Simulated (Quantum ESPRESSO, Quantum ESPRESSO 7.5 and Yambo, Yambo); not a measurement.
# MoS2 (2H monolayer): G0W0 with Yambo, start to end

How does a plane-wave GW calculation on MoS2 (2H monolayer) run from the first input to the gap?

Method: PBE and many-body steps on it, plane waves, in Quantum ESPRESSO 7.5 and Yambo 5.3.0.

**The experiments to reproduce.**

- Gap 1.939 eV: optical gap, A:1s exciton energy at zero field; optical transmission; 4 K; monolayer (exfoliated monolayer encapsulated in hBN) (“Revealing exciton masses and dielectric properties of monolayer semiconductors with high magnetic fields”, 2019, pmc:6744484).

- Gap 2.16 ± 0.02 eV: quasiparticle gap from STS, corrected for modulation broadening; scanning tunnelling spectroscopy; 5 K; monolayer (CVD-grown monolayer on epitaxial graphene) on epitaxial graphene on SiC (“Quantum-Confined Electronic States arising from Moir'e Pattern of MoS2-WSe2 Hetero-bilayers”, 2017, arxiv:1712.00116).

- Gap 2.3 eV: quasiparticle (electronic) gap from STS, on graphene; scanning tunnelling spectroscopy; 77 K; monolayer on graphene (“Slow cooling and efficient extraction of C-exciton hot carriers in MoS2 monolayer”, 2017, pmc:5227064).

- Gap 1.85 eV: optical gap, A exciton PL peak; confocal photoluminescence; monolayer (as-grown CVD monolayer core on sapphire) on sapphire (“Nanoscale Raman Characterization of a 2D Semiconductor Lateral Heterostructure Interface”, 2021, arxiv:2111.00135).

- Gap 2.44 eV: quasiparticle gap onset from absorbance critical point analysis; optical absorbance, critical point analysis; 300 K; monolayer (exfoliated monolayer on SiO2/Si) on SiO2 (“Impact of intrinsic and extrinsic imperfections on the electronic and optical properties of MoS2”, 2019, arxiv:1905.01242).

This is a selection; 32 further reports are not listed.

## (1) Set-up

The cell holds 3 atoms: 1 Mo and 2 S. Cell: a = 3.185 Å, b = 3.185 Å, c = 16.000 Å, α = 90.0°, β = 90.0°, γ = 120.0°. Vacuum lies along c.

The structure was relaxed with PBE. The runs that relaxed it are not among those shown.

## (2) Ground state

This step: Quantum ESPRESSO 7.5; DFT, PBE, plane waves, norm-conserving pseudopotentials.

The ground-state density comes first.

pw.in

```
&control
  calculation = 'scf'
  prefix = 'x'
  outdir = 'o'
  pseudo_dir = 'pseudo'
/
&system
  ibrav = 0
  nat = 3
  ntyp = 2
  ecutwfc = 72.0
  nbnd = 18
  force_symmorphic = .true.
/
&electrons
  conv_thr = 1e-10
  electron_maxstep = 80
  mixing_beta = 0.5
/
ATOMIC_SPECIES
  Mo 95.95 Mo.upf
  S 32.06 S.upf
CELL_PARAMETERS angstrom
  3.1851871491 0.0000000002 0.0000000000
  -1.5925935747 2.7584529868 0.0000000000
  0.0000000000 0.0000000000 16.0000000000
ATOMIC_POSITIONS crystal
  Mo 0.3333333333 0.6666666667 0.5000000000
  S 0.6666666667 0.3333333333 0.5976878827
  S 0.6666666667 0.3333333333 0.4023121173
K_POINTS automatic
  12 12 1 0 0 0
```

Launch:

```
> OMP_NUM_THREADS=1 mpirun -n 8 pw.x -nk 8 -in pw.in > pw.out
```

What it wrote:

```text
Program PWSCF v.7.5 starts

     This program is part of the open-source Quantum ESPRESSO suite
     for quantum simulation of materials; please cite
         "P. Giannozzi et al., J. Phys.:Condens. Matter 21 395502 (2009);
         "P. Giannozzi et al., J. Phys.:Condens. Matter 29 465901 (2017);
         "P. Giannozzi et al., J. Chem. Phys. 152 154105 (2020);
     in publications or presentations arising from this work. More details at
     Message from routine setup:
     using ibrav=0 with symmetry is DISCOURAGED, use correct ibrav instead

     G-vector sticks info

     bravais-lattice index     =            0
     lattice parameter (alat)  =       6.0191  a.u.
     unit-cell volume          =     948.6743 (a.u.)^3
     number of atoms/cell      =            3
     number of atomic types    =            2
     number of electrons       =        26.00
     number of Kohn-Sham states=           18
     kinetic-energy cutoff     =      72.0000  Ry
     charge density cutoff     =     288.0000  Ry
     scf convergence threshold =      1.0E-10
     mixing beta               =       0.5000
     number of iterations used =            8  plain     mixing
     Exchange-correlation= PBE
                           (   1   4   3   4   0   0   0)

     celldm(1)=   6.019131  celldm(2)=   0.000000  celldm(3)=   0.000000
     celldm(4)=   0.000000  celldm(5)=   0.000000  celldm(6)=   0.000000

     crystal axes: (cart. coord. in units of alat)
               a(1) = (   1.000000   0.000000   0.000000 )
               a(2) = (  -0.500000   0.866025   0.000000 )
               a(3) = (   0.000000   0.000000   5.023253 )

     reciprocal axes: (cart. coord. in units 2 pi/alat)
               b(1) = (  1.000000  0.577350 -0.000000 )
               b(2) = ( -0.000000  1.154701  0.000000 )
               b(3) = (  0.000000 -0.000000  0.199074 )
     Pseudo is Norm-conserving + core correction, Zval = 14.0
     Generated using ONCVPSP code by D. R. Hamann
     Using radial grid of 1640 points,  6 beta functions with:
     Pseudo is Norm-conserving + core correction, Zval =  6.0
     Generated using ONCVPSP code by D. R. Hamann
     Using radial grid of 1146 points,  6 beta functions with:
     Mo               14.00    95.95000     Mo( 1.00)
     S                 6.00    32.06000     S ( 1.00)

     12 Sym. Ops. (no inversion) found

   Cartesian axes

     site n.     atom                  positions (alat units)
         1        Mo     tau(   1) = (  -0.0000000   0.5773503   2.5116264  )
         2        S      tau(   2) = (   0.5000000   0.2886751   3.0023373  )
         3        S      tau(   3) = (   0.5000000   0.2886751   2.0209154  )

     number of k points=    19
                       cart. coord. in units 2pi/alat
        k(    1) = (   0.0000000   0.0000000   0.0000000), wk =   0.0138889
        k(    2) = (  -0.0000000   0.0962250   0.0000000), wk =   0.0833333
        k(    3) = (  -0.0000000   0.1924501   0.0000000), wk =   0.0833333
        k(    4) = (  -0.0000000   0.2886751   0.0000000), wk =   0.0833333
        k(    5) = (  -0.0000000   0.3849002   0.0000000), wk =   0.0833333
        k(    6) = (  -0.0000000   0.4811252   0.0000000), wk =   0.0833333
        k(    7) = (   0.0000000  -0.5773503   0.0000000), wk =   0.0416667
        k(    8) = (   0.0833333   0.1443376   0.0000000), wk =   0.0833333
        k(    9) = (   0.0833333   0.2405626   0.0000000), wk =   0.1666667
        k(   10) = (   0.0833333   0.3367877   0.0000000), wk =   0.1666667
     [... 7 further rows ...]
        k(   18) = (   0.2500000   0.5292377   0.0000000), wk =   0.1666667
        k(   19) = (   0.3333333   0.5773503   0.0000000), wk =   0.0277778

     Dense  grid:    78259 G-vectors     FFT dimensions: (  36,  36, 180)

     Initial potential from superposition of free atoms

     starting charge      25.9985, renormalised to      26.0000
     Starting wfcs are   18 randomized atomic wfcs

     per-process dynamical memory:    63.3 Mb

     Self-consistent Calculation

     iteration #  1     ecut=    72.00 Ry     beta= 0.50

     total energy              =    -184.69587109 Ry
     estimated scf accuracy    <       0.45780964 Ry

     iteration #  2     ecut=    72.00 Ry     beta= 0.50

     total energy              =    -184.63427781 Ry
     estimated scf accuracy    <       1.82619956 Ry

     iteration #  3     ecut=    72.00 Ry     beta= 0.50

     total energy              =    -184.89602974 Ry
     estimated scf accuracy    <       0.02980201 Ry

     iteration #  4     ecut=    72.00 Ry     beta= 0.50

     total energy              =    -184.89933184 Ry
     estimated scf accuracy    <       0.00150218 Ry

     iteration #  5     ecut=    72.00 Ry     beta= 0.50

     total energy              =    -184.89966110 Ry
     estimated scf accuracy    <       0.00010753 Ry

     iteration #  6     ecut=    72.00 Ry     beta= 0.50

     total energy              =    -184.89967228 Ry
     estimated scf accuracy    <       0.00000459 Ry

     iteration #  7     ecut=    72.00 Ry     beta= 0.50

     total energy              =    -184.89967387 Ry
     estimated scf accuracy    <       0.00000285 Ry

     iteration #  8     ecut=    72.00 Ry     beta= 0.50

     total energy              =    -184.89967438 Ry
     estimated scf accuracy    <       0.00000019 Ry

     iteration #  9     ecut=    72.00 Ry     beta= 0.50

     total energy              =    -184.89967440 Ry
     estimated scf accuracy    <       0.00000006 Ry

     iteration # 10     ecut=    72.00 Ry     beta= 0.50

     total energy              =    -184.89967440 Ry
     estimated scf accuracy    <          4.3E-09 Ry

     iteration # 11     ecut=    72.00 Ry     beta= 0.50

     total energy              =    -184.89967440 Ry
     estimated scf accuracy    <          6.3E-10 Ry

     iteration # 12     ecut=    72.00 Ry     beta= 0.50

     End of self-consistent calculation

          k = 0.0000 0.0000 0.0000 (  9735 PWs)   bands (ev):

   -60.6249 -34.7609 -34.5546 -34.5546 -13.8097 -12.5096  -5.3276  -2.3418
    -2.3418  -1.4985  -1.2395  -1.2395   0.2653   3.0177   3.0177   3.2627
     3.2627   5.6114

          k =-0.0000 0.0962 0.0000 (  9746 PWs)   bands (ev):

   -60.6225 -34.7560 -34.5799 -34.5604 -13.7079 -12.4677  -5.2111  -2.5693
    -2.2353  -1.9914  -1.4018  -0.9034   0.2130   2.8848   2.9881   3.1479
     3.1959   5.7914

          k =-0.0000 0.1925 0.0000 (  9742 PWs)   bands (ev):

   -60.6157 -34.7426 -34.6484 -34.5761 -13.4186 -12.3487  -4.9179  -3.0920
    -2.6360  -1.9382  -1.7845  -0.8120  -0.0215   2.5605   2.8317   2.8806
     3.6046   6.2089

          k =-0.0000 0.2887 0.0000 (  9784 PWs)   bands (ev):

     [... further k-points ...]

     highest occupied, lowest unoccupied level (ev):     0.2653    1.9227

!    total energy              =    -184.89967440 Ry
     estimated scf accuracy    <          1.5E-11 Ry

     The total energy is the sum of the following terms:
     one-electron contribution =    -790.89231626 Ry
     hartree contribution      =     396.98429340 Ry
     xc contribution           =     -33.33664107 Ry
     ewald contribution        =     242.34498952 Ry

     convergence has been achieved in  12 iterations

     XML data file, charge density, pseudopotentials, collected wavefunctions

=------------------------------------------------------------------------------=
   JOB DONE.
=------------------------------------------------------------------------------=
```

Elapsed: 10 s, on 8 MPI ranks of Arm Neoverse V2, shared host; peak memory 0.81 GiB; 82 s of CPU time.

Numbers from this step:

- total energy: -2515.6882 eV
- gap: 1.657 eV
- k of the valence top: 0, 0, 0
- k of the conduction bottom: 0.3333, 0.3333, 0
- least direct gap: 1.676 eV

The gap is indirect, with the least direct gap 0.018 eV higher.

## (3) Empty states on the mesh, 6×6×1 mesh, 79 bands

The sums over transitions need many empty states on a uniform mesh; this step solves for them.

Edit pw.in of step 2 so:

```diff
@@ -1,3 +1,3 @@
 &control
-  calculation = 'scf'
+  calculation = 'nscf'
   prefix = 'x'
@@ -11,3 +11,3 @@
   ecutwfc = 72.0
-  nbnd = 18
+  nbnd = 79
   force_symmorphic = .true.
@@ -15,5 +15,6 @@
 &electrons
-  conv_thr = 1e-10
+  conv_thr = 1e-9
   electron_maxstep = 80
-  mixing_beta = 0.5
+  diago_full_acc = .true.
+  diago_thr_init = 5e-6
 /
@@ -31,2 +32,2 @@
 K_POINTS automatic
-  12 12 1 0 0 0
+  6 6 1 0 0 0
```

Launch:

```
> OMP_NUM_THREADS=1 mpirun -n 8 pw.x -nk 4 -in pw.in > pw.out
```

What it wrote:

```text
[banner, memory and clock lines left out]
Program PWSCF v.7.5 starts

     Atomic positions and unit cell read from directory:
     o/x.save/

     Message from routine setup:
     using ibrav=0 with symmetry is DISCOURAGED, use correct ibrav instead

     bravais-lattice index     =            0
     lattice parameter (alat)  =       6.0191  a.u.
     unit-cell volume          =     948.6743 (a.u.)^3
     number of atoms/cell      =            3
     number of atomic types    =            2
     number of electrons       =        26.00
     number of Kohn-Sham states=           79
     kinetic-energy cutoff     =      72.0000  Ry
     charge density cutoff     =     288.0000  Ry
     Exchange-correlation= PBE
                           (   1   4   3   4   0   0   0)

     celldm(1)=   6.019131  celldm(2)=   0.000000  celldm(3)=   0.000000
     celldm(4)=   0.000000  celldm(5)=   0.000000  celldm(6)=   0.000000

     crystal axes: (cart. coord. in units of alat)
               a(1) = (   1.000000   0.000000   0.000000 )
               a(2) = (  -0.500000   0.866025   0.000000 )
               a(3) = (   0.000000   0.000000   5.023253 )

     reciprocal axes: (cart. coord. in units 2 pi/alat)
               b(1) = (  1.000000  0.577350 -0.000000 )
               b(2) = ( -0.000000  1.154701  0.000000 )
               b(3) = (  0.000000 -0.000000  0.199074 )
     Pseudo is Norm-conserving + core correction, Zval = 14.0
     Generated using ONCVPSP code by D. R. Hamann
     Using radial grid of 1640 points,  6 beta functions with:
     Pseudo is Norm-conserving + core correction, Zval =  6.0
     Generated using ONCVPSP code by D. R. Hamann
     Using radial grid of 1146 points,  6 beta functions with:
     Mo               14.00    95.95000     Mo( 1.00)
     S                 6.00    32.06000     S ( 1.00)

     12 Sym. Ops. (no inversion) found

   Cartesian axes

     site n.     atom                  positions (alat units)
         1        Mo     tau(   1) = (  -0.0000000   0.5773503   2.5116264  )
         2        S      tau(   2) = (   0.5000000   0.2886751   3.0023373  )
         3        S      tau(   3) = (   0.5000000   0.2886751   2.0209154  )

     number of k points=     7
                       cart. coord. in units 2pi/alat
        k(    1) = (   0.0000000   0.0000000   0.0000000), wk =   0.0555556
        k(    2) = (  -0.0000000   0.1924501   0.0000000), wk =   0.3333333
        k(    3) = (  -0.0000000   0.3849002   0.0000000), wk =   0.3333333
        k(    4) = (   0.0000000  -0.5773503   0.0000000), wk =   0.1666667
        k(    5) = (   0.1666667   0.2886751   0.0000000), wk =   0.3333333
        k(    6) = (   0.1666667   0.4811252   0.0000000), wk =   0.6666667
        k(    7) = (   0.3333333   0.5773503   0.0000000), wk =   0.1111111

     Dense  grid:    78259 G-vectors     FFT dimensions: (  36,  36, 180)

     The potential is recalculated from file :
     o/x.save/charge-density

     Starting wfcs are   18 randomized atomic wfcs +   61 random wfcs

     Band Structure Calculation

     End of band structure calculation

          k = 0.0000 0.0000 0.0000 (  9735 PWs)   bands (ev):

   -60.6250 -34.7610 -34.5547 -34.5547 -13.8097 -12.5097  -5.3277  -2.3418
    -2.3418  -1.4986  -1.2395  -1.2395   0.2653   3.0177   3.0177   3.2627
     3.2627   5.6114   6.0380   6.4922   7.3931   9.1858   9.2855  10.7982
[...]
30.4920  30.4920  31.1487  31.1487  31.6399  32.3716  32.4710

          k =-0.0000 0.1925 0.0000 (  9742 PWs)   bands (ev):

[...]
31.6368  32.0518  32.2486  32.5782  32.7497  32.8119  32.9233

          k =-0.0000 0.3849 0.0000 (  9806 PWs)   bands (ev):

[...]
26.1224  26.7360  26.7833  27.2192  27.3668  28.0212  28.6856  28.8617
    28.9901  29.3730  30.0102  30.6119  30.8733  30.8796  32.0416  32.0980
    32.1940  33.4459  33.6151  34.0432  34.1955  34.2871  34.7036

          k = 0.0000-0.5774 0.0000 (  9802 PWs)   bands (ev):

     [... further k-points ...]

     highest occupied, lowest unoccupied level (ev):     0.2653    1.9226

     XML data file, pseudopotentials, collected wavefunctions
```

Wall time 8.2 s (8 MPI ranks); peak memory 0.69 GiB; 65 s of CPU time.

Numbers from this step:

```yaml
gap: 1.657 eV
k_of_the_valence_top: 0, 0, 0
k_of_the_conduction_bottom: 0.3333, 0.3333, 0
least_direct_gap: 1.676 eV
k_points_computed: 7
lowest_point_of_the_top_converged_band_above_the_valence_top: 32.21 eV
```

On this mesh the gap is 1.657 eV.

[end of part 1 of 2]

[Paths, hosts, dates, memory and timing lines, banners, echoed tables and standing remarks are left out of the program output.]

[Logs are printed without paths, hosts, clocks, repeated set-up lines and the standing remarks that a program may print on its own settings, such as how far it seeks lower states.]

[Runs of the session that timed out or met a known fault of the program may be left out.]

[Hosts, paths, dates, database ids (printed as entryN), source tags and the programs' standing remarks are cut or masked in the printed files.]
